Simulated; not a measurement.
# Fall of the phonon-limited resistivity of hexagonal ruthenium below the linear law at 80 K, from four Einstein modes

## Problem

Hexagonal close-packed ruthenium is used for very narrow conductor lines in integrated circuits. Cooling such a line removes resistance caused by phonons, but not resistance caused by surfaces, grain boundaries and impurities. A designer considering operation near liquid-nitrogen temperature therefore needs to know how much of the phonon part disappears. At high temperature this part is proportional to T. On cooling it falls below that line, because phonons with energies well above k_BT are no longer excited.

The coupling of electrons to phonons has been computed from first principles and sorted into four ranges of phonon energy. Each range is to be treated as a single Einstein mode.

| quantity | symbol | value | unit | origin |
| --- | --- | --- | --- | --- |
| Drude plasma energy, root mean square of the axes | ħω_p | 8.688 | eV | computed [1] |
| temperature | T | 80 | K | chosen condition |
| share of the transport coupling from phonons between 0.0 and 8.0 meV | λ_1 | 5.06×10⁻⁴ | – | computed [1] |
| their root-mean-square energy | ħω_1 | 6.59 | meV | computed [1] |
| share of the transport coupling from phonons between 8.0 and 15.9 meV | λ_2 | 0.00816 | – | computed [1] |
| their root-mean-square energy | ħω_2 | 13.5 | meV | computed [1] |
| share of the transport coupling from phonons between 15.9 and 23.9 meV | λ_3 | 0.249 | – | computed [1] |
| their root-mean-square energy | ħω_3 | 20.6 | meV | computed [1] |
| share of the transport coupling from phonons between 23.9 and 31.9 meV | λ_4 | 0.232 | – | computed [1] |
| their root-mean-square energy | ħω_4 | 27.4 | meV | computed [1] |
| meshes of the full calculation: k mesh of the density; phonon wavevectors solved; fine mesh of the Fermi-surface sums (the scattering mesh) | meshes | 12×12×6; 3×3×2; 24×24×12 | – | computed [1] |
| mean resistivity at 300 K on a scattering mesh of half the divisions, relative to the full mesh (a gauge of the mesh error) | δ_mesh | 5.9 | % | computed [1] |
| volume per atom of the cell used | V_calc | 13.76 | Å³ | computed [1] |
| volume per atom of the measured cell | V_exp | 13.57 | Å³ | cell of a diffraction study, from a crystallographic database (temperature not stated) |

[1] Computed: unnamed code, DFT PBE, scalar-relativistic, plane waves, PAW.

Constants: k_B = 8.6173×10⁻⁵ eV/K; ε_0 = 8.8542×10⁻¹² F/m; ħ = 6.5821×10⁻¹⁶ eV s.

1. Derive the scattering rate for a rigidly shifted Fermi surface, and identify its linear law.
2. Find what share of the linear law is left at 80 K.
3. Find the resistivity, as a mean of the axes.
4. Compare it with a full solution of the Boltzmann equation, and decide which approximation accounts for the difference.

## Solution

### From the shifted Fermi surface to a sum over modes

The starting point is the Drude form of the conductivity,

σ = ε₀ω_p²τ, with ω_p² = (e²/ε₀V) Σ v_x² δ(ε − E_F).

The sum runs over all electron states, both spins included, in the volume V, and v_x is the velocity along the current. This Fermi-surface average replaces the free-electron ne²/m.

The first approximation concerns the electron distribution. The field is assumed to shift the Fermi surface rigidly, so that the deviation from equilibrium is proportional to v_x, with one τ for all states. This is the lowest-order variational (Ziman) solution of the Boltzmann equation. A scattering event from v_x to v_x′ then counts with the weight (v_x − v_x′)²/2⟨v_x²⟩, which is built into the transport Eliashberg function α²F_tr(ω).

The second approximation is that velocities and couplings hardly change within a phonon energy of E_F. The integral over electron energy can then be done separately. With f the Fermi function and n the Bose function,

n ∫ f(ε)[1 − f(ε + ħω)] dε = ħω n(n + 1) = ħω / [4 sinh²(x/2)], x = ħω/k_BT.

The scattering rate becomes

1/τ = (4πk_BT/ħ) ∫ (dω/ω) α²F_tr(ω) [(x/2)/sinh(x/2)]².

The third approximation replaces each energy range by one mode carrying the range's share of the coupling, λ_i = 2∫α²F_tr dω/ω:

ħ/τ = 2πk_BT Σ λ_i g_i, g_i = [(x_i/2)/sinh(x_i/2)]².

The weight g is the Einstein heat-capacity function. For x → 0 it tends to 1, which gives the linear law ħ/τ = 2πk_BT λ_tr, with λ_tr = Σλ_i. For large x it vanishes exponentially. The share of the linear law that is left is therefore λ_eff/λ_tr, with λ_eff = Σλ_i g_i; the plasma energy cancels.

### How far each mode is frozen out

The thermal energy is

k_BT = 8.6173×10⁻⁵ eV/K × 80 K × 10³ meV/eV = 6.894 meV.

The four weights follow:

x₁/2 = 6.59 meV/(2 × 6.894 meV) = 0.4780; g₁ = (0.4780/0.4964)² = 0.927

x₂/2 = 13.5 meV/(2 × 6.894 meV) = 0.9791; g₂ = (0.9791/1.143)² = 0.734

x₃/2 = 20.6 meV/(2 × 6.894 meV) = 1.494; g₃ = (1.494/2.115)² = 0.499

x₄/2 = 27.4 meV/(2 × 6.894 meV) = 1.987; g₄ = (1.987/3.579)² = 0.308

The denominators are the values of sinh(x_i/2).

### The share of the linear law

The effective coupling is

λ_eff = 5.06×10⁻⁴ × 0.927 + 0.00816 × 0.734 + 0.249 × 0.499 + 0.232 × 0.308

λ_eff = 0.006459 + 0.1243 + 0.07146 = 0.202,

where the first two products have been added together. The full coupling is

λ_tr = 5.06×10⁻⁴ + 0.00816 + 0.249 + 0.232 = 0.490.

Hence

ρ/ρ_lin = 0.202/0.490 = 0.412.

In this model the resistivity lies about 59 % below the linear law. The two soft ranges supply only about 3 % of λ_eff, so the result is decided by the phonons above 15.9 meV.

### The resistivity

The scattering rate, as an energy, is

ħ/τ = 2π × 6.894 meV × 0.202 = 8.750 meV.

Inverting the Drude form gives

ρ = ħ(ħ/τ)/[ε₀(ħω_p)²]

ρ = (6.5821×10⁻¹⁶ eV s × 8.750×10⁻³ eV)/(8.8542×10⁻¹² F/m × (8.688 eV)²) × 10⁸ µΩ cm/(Ω m)

ρ = 0.862 µΩ cm.

The electronvolts cancel, and s·m/F is Ω m.

| step | symbol | value | unit |
| --- | --- | --- | --- |
| thermal energy | k_BT | 6.894 | meV |
| thermal weight of bin 1 | g_1 | 0.927 | – |
| thermal weight of bin 2 | g_2 | 0.734 | – |
| thermal weight of bin 3 | g_3 | 0.499 | – |
| thermal weight of bin 4 | g_4 | 0.308 | – |
| effective coupling at this temperature | λ_eff | 0.202 | – |
| full transport coupling | λ_tr | 0.490 | – |
| scattering rate | ħ/τ | 8.750 | meV |
| resistivity | ρ | 0.862 | µΩ cm |
| share of the linear law that is left | ρ/ρ_lin | 0.412 | – |

### Against the full Boltzmann solution

| quantity | model | reference value | unit | model less reference |
| --- | --- | --- | --- | --- |
| resistivity at 80 K (mean of the axes) | 0.862 | 0.653 (a) | µΩ cm | +0.209 (+32 %) |

(a) Full calculation, as in [1].

The reference is itself a calculation. It solves the linearised Boltzmann equation iteratively with the same computed electrons, phonons and couplings, so the comparison tests the simplified transport treatment and not the coupling strength.

The estimate is 32 % too high. The use of four modes does not explain this. The function (x/2)/sinh(x/2) is a product of factors 1/(1 + x²/4π²m²), m = 1, 2, 3, …, each positive, falling and convex in x². Their product is convex too, and so is its square. Putting a range at its root-mean-square energy, taken with the coupling as weight, therefore makes the resistivity too low, not too high.

The rigid shift has the right sign, since a variational trial solution bounds the resistivity from above. It also has the right size: with the whole computed phonon spectrum in place of the four modes, the rigid shift still gives about 0.88 µΩ cm, so it accounts for the entire excess. The important phonons have three to four times the thermal energy, so an electron close to E_F is scattered much less than one a few k_BT away. The full solution lets weakly scattered electrons carry more of the current; the rigid shift forbids it.

The reference is not a sharp number either. Halving the divisions of the scattering mesh changes the resistivity by 5.9 % at 300 K, and the run's strict convergence test is not met. That test is a stricter gauge than the single halving: it puts the mesh error at about 12 % at 80 K and about 11 % near room temperature. Both are well below the 32 % to be explained.

### What the answer is worth

The linear law of the model stands at 0.862/0.412, or about 2.1 µΩ cm, at 80 K. Against that same line, the full solution leaves about 0.31, a fall of some 69 % instead of 59 %. The four modes thus show that more than half of the linear-law resistivity has gone, but they understate the fall measured from this line. For the designer, the linear law alone would leave 80/300 of the room-temperature phonon part, and the fall below it removes more than half of that. Cooling from 300 K to 80 K therefore takes away roughly nine tenths of the phonon part.

For real ruthenium the phonon energies matter as well. At fixed λ_i,

d ln g/d ln ω = 2[1 − (x/2) coth(x/2)],

which is about −1.3 for the third mode and −2.1 for the fourth. An error of a few per cent in the phonon energies thus changes the share by about one and a half times as much. A measured sample also has impurity scattering, which must be subtracted before its resistivity is compared with these values.

At much lower temperatures the model fails in kind: its lowest mode freezes out exponentially, while real acoustic phonons extend down to zero energy. Phonon drag, absent from both calculations, can then matter too.

### A neighbouring quantity

The same law gives the ratio of the phonon resistivities at room temperature and at 80 K. The plasma energy and the overall strength of the coupling cancel in it. Compared with a measurement on a pure crystal, it would test how the coupling is distributed over phonon energies, together with the change in the rigid-shift error on cooling.

Measured cost of this study's runs, whether or not they are used above (PBE, Ru, 2 atoms, cutoff 420 eV), all on 4 threads of Arm Neoverse V2, shared host:

| run | k-mesh | q-mesh | dense mesh | runs | wall time |
| --- | --- | --- | --- | --- | --- |
| cell relaxation | 12×12×8 | – | – | 2 | 2.5 to 3.3 s each |
| DFPT phonons and electron-phonon coupling | 12×12×6 | 3×3×2 | 24×24×12 | 1 | 6.6 min |

[Starting structures of one or more of these runs were taken from the Crystallography Open Database.]
